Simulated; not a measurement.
# Simulated XPS, UPS and emission spectra of PrGa3Cu, part 2 of 4

What would valence photoemission of PrGa3Cu look like, and what sets its shape?

DFT, PBE, plane-wave PAW, default files, scalar-relativistic.

So far: Starting point; The base run.

In doubt: a part-filled 4f shell, where there is one, can sit in one of many states, so energies may not be the lowest and differences between runs may mislead.

**2. The base run (continued)**

Spin density in the ac plane of the conventional cell at fractional y = 0.000, with atoms of Pr and Ga and Cu within 0.2 Å of it.

Values in e/Å³, 24 rows by 14 columns, each cell a mean:
```
0.0 0.0 0.0 0.0 0.0 0.0 0.0 0.0 0.0 0.0 0.0 0.0 0.0 0.0
0.0 0.0 0.0 0.0 0.0 0.0 0.0 0.0 0.0 0.0 0.0 0.0 0.0 0.0
0.0 0.0 0.0 0.0 0.0 0.0 0.0 0.0 0.0 0.0 0.0 0.0 0.0 0.0
0.0 0.0 0.0 0.0 0.0 0.0 0.0 0.0 0.0 0.0 0.0 0.0 0.0 0.0
0.0 0.0 0.0 0.0 0.0 0.0 0.0 0.0 0.0 0.0 0.0 0.0 0.0 0.0
0.0 0.0 0.0 0.0 0.0 0.0 0.0 0.0 0.0 0.0 0.0 0.0 0.0 0.0
0.0 0.0 0.0 0.0 0.0 0.0 0.0 0.0 0.0 0.0 0.0 0.0 0.0 0.0
0.0 0.0 0.0 0.0 0.0 0.0 0.0 0.0 0.0 0.0 0.0 0.0 0.0 0.0
0.0 0.0 0.0 0.0 0.0 0.0 0.0 0.0 0.0 0.0 0.0 0.0 0.0 0.0
0.0 0.0 0.0 0.0 0.0 0.0 0.0 0.0 0.0 0.0 0.0 0.0 0.0 0.0
0.0 0.0 0.0 0.0 0.0 0.0 0.0 0.0 0.0 0.0 0.0 0.0 0.0 0.0
0.0 0.0 0.0 0.0 0.0 0.0 0.0 0.0 0.0 0.0 0.0 0.0 0.0 0.0
0.0 0.0 0.0 0.0 0.0 0.0 0.0 0.0 0.0 0.0 0.0 0.0 0.0 0.0
0.0 0.0 0.0 0.0 0.0 0.0 0.0 0.0 0.0 0.0 0.0 0.0 0.0 0.0
0.0 0.0 0.0 0.0 0.0 0.0 0.0 0.0 0.0 0.0 0.0 0.0 0.0 0.0
0.0 0.0 0.0 0.0 0.0 0.0 0.0 0.0 0.0 0.0 0.0 0.0 0.0 0.0
0.0 0.0 0.0 0.0 0.0 0.0 0.0 0.0 0.0 0.0 0.0 0.0 0.0 0.0
0.0 0.0 0.0 0.0 0.0 0.0 0.0 0.0 0.0 0.0 0.0 0.0 0.0 0.0
0.3 0.2 0.0 0.0 0.0 0.0 0.0 0.0 0.0 0.0 0.0 0.0 0.1 0.2
2.2 1.1 0.3 0.1 0.0 0.0 0.0 0.0 0.0 0.0 0.0 0.1 0.6 1.7
3.1 1.7 0.5 0.1 0.0 0.0 0.0 0.0 0.0 0.0 0.0 0.2 0.9 2.5
0.9 0.5 0.1 0.0 0.0 0.0 0.0 0.0 0.0 0.0 0.0 0.0 0.2 0.7
0.1 0.0 0.0 0.0 0.0 0.0 0.0 0.0 0.0 0.0 0.0 0.0 0.0 0.1
0.0 0.0 0.0 0.0 0.0 0.0 0.0 0.0 0.0 0.0 0.0 0.0 0.0 0.0
```
Columns run along a (4.2 Å), rows up along c (10.5 Å), edges of the conventional cell, whose origin can differ from the input's. Atoms in or near the plane, at fractional coordinates: Pr at (0.00, 0.15), Ga at (0.00, 0.74), Ga at (0.50, 0.40), Ga at (0.50, 0.90), Cu at (0.00, 0.52).

Valence density in the ac plane of the conventional cell at fractional y = 0.000, with atoms of Pr and Ga and Cu within 0.2 Å of it. It is the smooth field of the valence electrons, not physical close to the nuclei.

Values in e/Å³, 24 rows by 14 columns, each cell a mean:
```
 0  0  0  0  0  0  1  1  1  0  0  0  0  0
 0  0  0  0  0  2 11 18  6  1  0  0  0  0
 0  0  0  0  1  4 22 35 11  1  0  0  0  0
 0  0  0  0  0  1  3  5  2  1  0  0  0  0
 2  1  1  0  0  0  0  0  0  0  0  0  1  2
29  9  1  0  0  0  0  0  0  0  0  1  3 19
25  8  1  0  0  0  0  0  0  0  0  1  3 16
 2  1  0  0  0  0  0  0  0  0  0  0  1  1
 0  0  0  0  0  0  0  0  0  0  0  0  0  0
 1  1  0  0  0  0  0  0  0  0  0  0  1  1
21  8  2  0  0  0  0  0  0  0  0  1  3 14
53 19  3  1  0  0  0  0  0  0  0  1  7 35
10  4  1  0  0  1  1  1  1  0  0  1  2  7
 1  0  0  0  1  2 11 18  6  1  0  0  0  1
 0  0  0  0  1  4 22 35 11  1  0  0  0  0
 0  0  0  0  0  1  3  5  2  1  0  0  0  0
 0  0  0  0  0  0  0  0  0  0  0  0  0  0
 0  0  0  0  0  0  0  0  0  0  0  0  0  0
 2  2  1  0  0  0  0  0  0  0  0  1  1  2
 2  3  2  1  0  0  0  0  0  0  0  1  2  3
 2  3  2  1  0  0  0  0  0  0  0  2  3  2
 3  2  1  1  0  0  0  0  0  0  0  1  2  3
 1  1  0  0  0  0  0  0  0  0  0  0  1  1
 0  0  0  0  0  0  0  0  0  0  0  0  0  0
```
Columns run along a (4.2 Å), rows up along c (10.5 Å), edges of the conventional cell, whose origin can differ from the input's. Atoms in or near the plane, at fractional coordinates: Pr at (0.00, 0.15), Ga at (0.00, 0.74), Ga at (0.50, 0.40), Ga at (0.50, 0.90), Cu at (0.00, 0.52).

ELF in the ac plane of the conventional cell at fractional y = 0.000, with atoms of Pr and Ga and Cu within 0.2 Å of it. It is the smooth field of the valence electrons, not physical close to the nuclei.

Ten even steps from '_' (0.05) to '@' (0.84), each cell a mean:
```
____..------::::::----::..__
....::::::..______::::::::..
::::----::..__..__..::--::::
::::--==--::......::--==--::
..::::==++==------==++--::..
..__::--++**++++++**==::..__
..__::--==========++==--..__
::::--====--::..::--====--::
----====--::......--======--
::::::----::::::::----::::::
**--....--========--::..::++
@@++::::--++====++==::..--##
==::..::----::::------::::--
....::----..______::----::..
::::----::..__..__..------::
..::::--::::......::----::..
____..::------------::..____
==--....::--++++==--....::==
@@@@**--....----::....==%%@@
##@@@@##::__....__..==%%@@##
++%%@@%%--________..++@@@@**
@@@@%%++..__......__::##@@@@
##**==....::====--..__::++##
....__..--========--::____..
```
Columns run along a (4.2 Å), rows up along c (10.5 Å), edges of the conventional cell, whose origin can differ from the input's. Atoms in or near the plane, at fractional coordinates: Pr at (0.00, 0.15), Ga at (0.00, 0.74), Ga at (0.50, 0.40), Ga at (0.50, 0.90), Cu at (0.00, 0.52).

The spectra weight each projected shell by its atomic cross section (Dirac–Hartree–Slater) and angular factor, for unpolarised light with the analyser at 60° from the beam. Broadening, on top of any smearing of the DOS itself: a Gaussian of 0.45 eV and a Lorentzian of 0.2 eV plus 0 times the binding energy (full widths), Fermi edge at 77 K. Curves are cut 10 eV under the photon energy, above any shell that the free atom's threshold puts out of reach, or at the lower edge of the window: 11.2 eV at 21.2 eV, 19.6 eV at 150 eV, 19.6 eV at 1486.7 eV, 19.6 eV at 8047.8 eV and 19.6 eV at 9251.7 eV. A star in tables and legends marks shells that hold the states left over by the projection (0.2 % of the filled ones), a stand-in for orbitals that the files don't project on. Dipole terms alone, which is rough above 3 keV; no background, satellites or final-state effects.

How the area divides among the shells (%):

```tsv
shell	21.2 eV	150 eV	1486.7 eV	8047.8 eV	9251.7 eV
Pr 5p	0.0	0.7	13.4	60.8	63.4
Pr 5d	36.6	0.1	1.9	2.2	2.0
Pr 4f	7.6	6.4	4.4	0.7	0.6
Ga 4s	0.2	0.3	2.9	14.0	15.0
Ga 4p	13.2	0.2	2.0	2.9	2.8
Ga 3d	0.0	73.8	64.0	15.2	12.5
Cu 3d	42.2	18.4	11.1	2.4	1.9
```

Cross sections used, in Mb an electron:

```tsv
shell	21.2 eV	150 eV	1486.7 eV	8047.8 eV	9251.7 eV
Pr 5p	-	0.031	0.0016	4.3e-5	3.0e-5
Pr 5d	2.7	0.0057	5.3e-4	3.8e-6	2.4e-6
Pr 4f	0.48	0.57	0.0012	1.2e-6	6.1e-7
Ga 4s	0.0091	0.022	5.8e-4	1.6e-5	1.2e-5
Ga 4p	0.35	0.0076	2.1e-4	1.9e-6	1.3e-6
Ga 3d	-	0.57	0.0015	2.2e-6	1.2e-6
Cu 3d	0.80	0.44	8.0e-4	1.0e-6	5.7e-7
```

At the Fermi level the DOS is 10.26 states/eV a cell, and on the broadened curves Pr 4f holds 84 % of the total there.

**3. With spin–orbit coupling**

This step: DFT, PBE, plane-wave PAW, default files, with spin-orbit coupling.

Spin–orbit coupling splits and shifts levels of heavy atoms, so the bands are solved again with spinors.

Contents of input.yaml:

```yaml
crystal:
  lattice:
    - [-2.1045, 2.1045, 5.24425]
    - [2.1045, -2.1045, 5.24425]
    - [2.1045, 2.1045, -5.24425]
  atoms:
    - { symbol: Pr, position: [0.1486, 0.1486, 0.0], spin: 2.0, spin_axis: [0, 0, 1] }
    - { symbol: Ga, position: [0.7444, 0.7444, 0.0] }
    - { symbol: Ga, position: [0.39842, 0.89842, 0.5] }
    - { symbol: Ga, position: [0.89842, 0.39842, 0.5] }
    - { symbol: Cu, position: [0.51808, 0.51808, 0.0], spin: 0.6, spin_axis: [0, 0, 1] }
magnetization:
  noncollinear: true
  spin_orbit: true
kpoints:
  mp_grid: { grid: [12, 12, 12] }
  band_path:
    path:
      - [[0.0, 0.0, 0.0], [0.0, 0.0, 0.5], [0.25, 0.25, 0.25], [0.0, 0.5, 0.0], [0.0, 0.0, 0.0], [0.5, 0.5, -0.5], [0.29026, 0.70974, -0.29026]]
      - [[-0.29026, 0.29026, 0.29026], [0.0, 0.0, 0.0]]
      - [[0.0, 0.0, 0.5], [-0.08052, 0.08052, 0.5]]
      - [[0.5, 0.5, -0.08052], [0.5, 0.5, -0.5]]
    npoints: 10
scf:
  occupations: { method: fermi_dirac, width: 0.05 }
  n_extra_bands: 28
hamiltonian:
  xc: pbe
  pseudopotentials: { kind: paw_fr }
output:
  forces: true
  stress: true
  dos:
    projected: true
    de: 0.05
    e_range: [-30, 12]
    nscf_kmesh: { grid: [20, 20, 20] }
    method: { smearing: { sigma: 0.08, scheme: gaussian } }
  fatbands: true
```

Command:

```bash
$ dft run input.yaml --threads 4 --pin off --max-ram 8192MiB --backend cpu --events-out ev --progress --plain --runs-dir out
```

Numbers of over 12 decimals in the logs are rounded to 6 here.

The program printed:

```text
Warning: output.stress: scf.convergence.dr2_threshold = 1e-7 eV (the SCF's general default) is looser than the 5e-10 eV advised for a printed stress (1e-10 eV for each atom of the cell: 5). What an SCF threshold leaves in a stress goes as its square root, and in the free energy as the threshold itself, and one threshold admits the most on a small cell: [figures from the program's tests cut] Set scf.convergence.dr2_threshold to 5e-10 eV or tighter. The threshold is an SCF's pass mark: one that does not reach it within its budget of iterations ends unconverged, or closes short of it on a stop that the run arms, and scf.convergence.dr2_threshold's page says what that costs each kind of run
basis.fft_grid_basis auto: the FFT boxes are laid along the combinations [[1, 0, 1], [0, 1, 1], [0, 0, 1]] of the cell's own vectors, 4.209, 4.209 and 6.030 Å long. The dense box has 30×30×45 points. Along the cell's own vectors, as sized, it would have 45×45×45, 2.25 times as many. Of the 4 symmetry operations that the crystal satisfies within crystal.symmetry.tolerance (time reversal apart; of a slab, those that ke [...]
Pr: projections on atomic orbitals take those of the free atom [Kr 4d10] 4f3 5s2 5p6 5d0 6s2, of charge +0.00 (hamiltonian.pseudopotentials.projection_atoms); the dataset's partial waves leave at most 1.5e-3 of an orbital's norm unspanned inside its sphere
scf.n_extra_bands = 28 over 71 filled bands (N_el = 71.0): the run solves 99 bands
Engine: dft, aarch64-unknown-linux-gnu
Pseudopotentials: kind: paw_fr
Pseudopotential: Pr, paw_fr, valence charge 13, recommended cutoff 420 eV (normal), Pr.paw#standard-fr
Pseudopotential: Ga, paw_fr, valence charge 13, recommended cutoff 420 eV (normal), Ga.paw#standard-fr
Pseudopotential: Cu, paw_fr, valence charge 19, recommended cutoff 420 eV (normal), Cu.paw#standard-fr
Functional definition: PBE
  parameter kappa = 0.804
  parameter beta = 0.066725
  exchange = pbe_x(kappa = kappa, mu = beta*pi^2/3)
  correlation = pbe_c(beta = beta)
Crystal: 5 atoms, lattice volume = 92.905 Å³
Basis set: ecut = 420 eV, 1797 PW (Γ), FFT grids on a1+a3, a2+a3, a3, exchange–correlation on 60×60×90 points (8 copies of the dense FFT grid, shifted against one another)
Bands: 99, of which v1, the nominal top of the filled ones, is band 71 counted from 1 (70 counted from 0)
Symmetry: 4 space group operations + 4 with time reversal
Magnetic group: BNS 107.231 (UNI 891), of the structure as read, at distance tolerance 4.5e-5 Å
k-points: 234 of 1728 (time reversal used)
Projection manifold: j_resolved (fully-relativistic pseudo-atomic orbitals)
Non-local potential: Pr, projectors of the file, l = 0: 3, l = 1: 4, l = 2: 4, l = 3: 6
Non-local potential: Ga, projectors of the file, l = 0: 2, l = 1: 4, l = 2: 6, l = 3: 2
Non-local potential: Cu, projectors of the file, l = 0: 3, l = 1: 4, l = 2: 6, l = 3: 2
[...]
Mixer restart at iter 1: flushing history
preconditioner: auto → Kerker (q_TF=auto, 2.609 Å⁻¹)  [metal: Δε(μ)=0.001 eV  Ē_g=11.513 eV  σ=0.050 eV  W_gap=0.00  n_scr=32 (ndim 8)  ℏωp=30.1 eV  f_vac=0.000  D(μ)=13.85/eV (n_scr^D=204)]
spin=Noncollinear: Kerker preconditioning applied to the charge; magnetization (m_x, m_y, m_z) channels mix plain (no charge-response kernel on spin).
SCF iter   2: F=—  HF=-24928.686854 eV  |F-HF|=—  |Δ(HF+E_count)|=    1.76e1  Δρ=2.23e-1  dr2=2.54e1  dr2_m=2.14e0  ethr=3.10e-3  |M|=2.04e0 ∫|m|=2.13e0 μB  |m|>n=0.0e0 m-floor=0.0e0 τ_xc=2.3e-3 mc-row=0.0e0  β_m=0.26  ⟨swp⟩=3.9  Hψ=71673  notcnv=0  defer=3463
SCF iter   3: F=—  HF=-24919.832245 eV  |F-HF|=—  |Δ(HF+E_count)|=    8.85e0  Δρ=9.76e-2  dr2=5.79e0  dr2_m=1.52e0  ethr=3.10e-3  |M|=2.07e0 ∫|m|=2.18e0 μB  |m|>n=0.0e0 m-floor=0.0e0 τ_xc=2.1e-3 mc-row=0.0e0  β_m=0.60  ⟨swp⟩=3.0  Hψ=57443  notcnv=0  defer=1994
SCF iter   4: F=—  HF=-24918.893058 eV  |F-HF|=—  |Δ(HF+E_count)|=   9.39e-1  Δρ=3.95e-2  dr2=1.46e0  dr2_m=2.01e-1  ethr=3.10e-3  |M|=2.08e0 ∫|m|=2.20e0 μB  |m|>n=0.0e0 m-floor=0.0e0 τ_xc=1.7e-3 mc-row=0.0e0  β_m=0.74  ⟨swp⟩=3.6  Hψ=56629  notcnv=0  defer=2051
SCF iter   5: F=—  HF=-24918.392865 eV  |F-HF|=—  |Δ(HF+E_count)|=   5.00e-1  Δρ=1.59e-2  dr2=2.75e-1  dr2_m=1.48e-3  ethr=2.05e-3  |M|=2.09e0 ∫|m|=2.19e0 μB  |m|>n=0.0e0 m-floor=0.0e0 τ_xc=1.5e-3 mc-row=0.0e0  β_m=0.74  ⟨swp⟩=2.0  Hψ=30114  notcnv=0  defer=2186
SCF iter   6: F=—  HF=-24918.308321 eV  |F-HF|=—  |Δ(HF+E_count)|=   8.45e-2  Δρ=1.53e-2  dr2=2.13e-1  dr2_m=2.16e-3  ethr=3.87e-4  |M|=2.09e0 ∫|m|=2.18e0 μB  |m|>n=0.0e0 m-floor=0.0e0 τ_xc=1.5e-3 mc-row=0.0e0  β_m=0.78  ⟨swp⟩=2.1  Hψ=39731  notcnv=0  defer=2190
SCF iter   7: F=—  HF=-24918.278579 eV  |F-HF|=—  |Δ(HF+E_count)|=   2.97e-2  Δρ=1.17e-2  dr2=1.19e-1  dr2_m=5.35e-4  ethr=3.00e-4  |M|=2.09e0 ∫|m|=2.18e0 μB  |m|>n=0.0e0 m-floor=0.0e0 τ_xc=1.5e-3 mc-row=0.0e0  β_m=0.70  ⟨swp⟩=1.2  Hψ=26680  notcnv=0  defer=2219
SCF iter   8: F=—  HF=-24918.258423 eV  |F-HF|=—  |Δ(HF+E_count)|=   2.02e-2  Δρ=2.82e-3  dr2=1.01e-2  dr2_m=3.45e-4  ethr=1.67e-4  |M|=2.09e0 ∫|m|=2.18e0 μB  |m|>n=0.0e0 m-floor=0.0e0 τ_xc=1.5e-3 mc-row=0.0e0  β_m=0.66  ⟨swp⟩=2.0  Hψ=30355  notcnv=0  defer=2984
SCF iter   9: F=—  HF=-24918.257989 eV  |F-HF|=—  |Δ(HF+E_count)|=   4.34e-4  Δρ=8.42e-4  dr2=3.41e-4  dr2_m=5.02e-5  ethr=1.43e-5  |M|=2.09e0 ∫|m|=2.18e0 μB  |m|>n=0.0e0 m-floor=0.0e0 τ_xc=1.6e-3 mc-row=0.0e0  β_m=0.83  ⟨swp⟩=2.0  Hψ=29557  notcnv=0  defer=2850
[...]
SCF iter  21: F=—  HF=-24918.427528 eV  |F-HF|=—  |Δ(HF+E_count)|=   4.88e-8  Δρ=3.01e-5  dr2=6.39e-7  dr2_m=7.27e-8  ethr=1.61e-9  |M|=2.03e0 ∫|m|=2.10e0 μB  |m|>n=0.0e0 m-floor=0.0e0 τ_xc=1.6e-2 mc-row=0.0e0  β_m=0.39  ⟨swp⟩=2.0  Hψ=34945  notcnv=0  defer=2917
SCF iter  22: F=-24918.427528 eV  HF=-24918.427528 eV  |F-HF|=2.27e-8  |Δ(HF+E_count)|=   6.98e-8  Δρ=6.90e-6  dr2=3.48e-8  dr2_m=1.12e-8  ethr=1.41e-10  |M|=2.03e0 ∫|m|=2.10e0 μB  |m|>n=0.0e0 m-floor=0.0e0 τ_xc=1.6e-2 mc-row=0.0e0  ⟨swp⟩=10.0  Hψ=118023  notcnv=0
SCF 1 converged in 22 iterations: F = -24918.427528 eV  dr2 = 3.48e-8
[...]
Symmetry: 2 space group operations + 2 with time reversal
k-points: 450 of 1728 (time reversal used)
Projection manifold: j_resolved (fully-relativistic pseudo-atomic orbitals)
[...]
spin=Noncollinear: Kerker preconditioning applied to the charge; magnetization (m_x, m_y, m_z) channels mix plain (no charge-response kernel on spin).
[...]
```

It took 17 min on 4 threads of Arm Neoverse V2, shared host; peak memory 5.7 GiB.

The run was cut off at its time limit.

(Continued in part 3 of 4.)

[Logs are printed without paths, hosts, clocks, repeated set-up lines and the standing remarks that a program may print on its own settings, such as how far it seeks lower states.]

[Hosts, paths, dates, database ids (printed as entryN), source tags and the programs' standing remarks are cut or masked in the printed files.]

[Maps of the electrostatic potential energy from the program leave out the sawtooth potential of an applied field or a dipole correction, so their vacuum need not be flat; work functions include it.]

[Peak lists hold at most the 14 tallest peaks of each spectrum; further lines can be left out.]
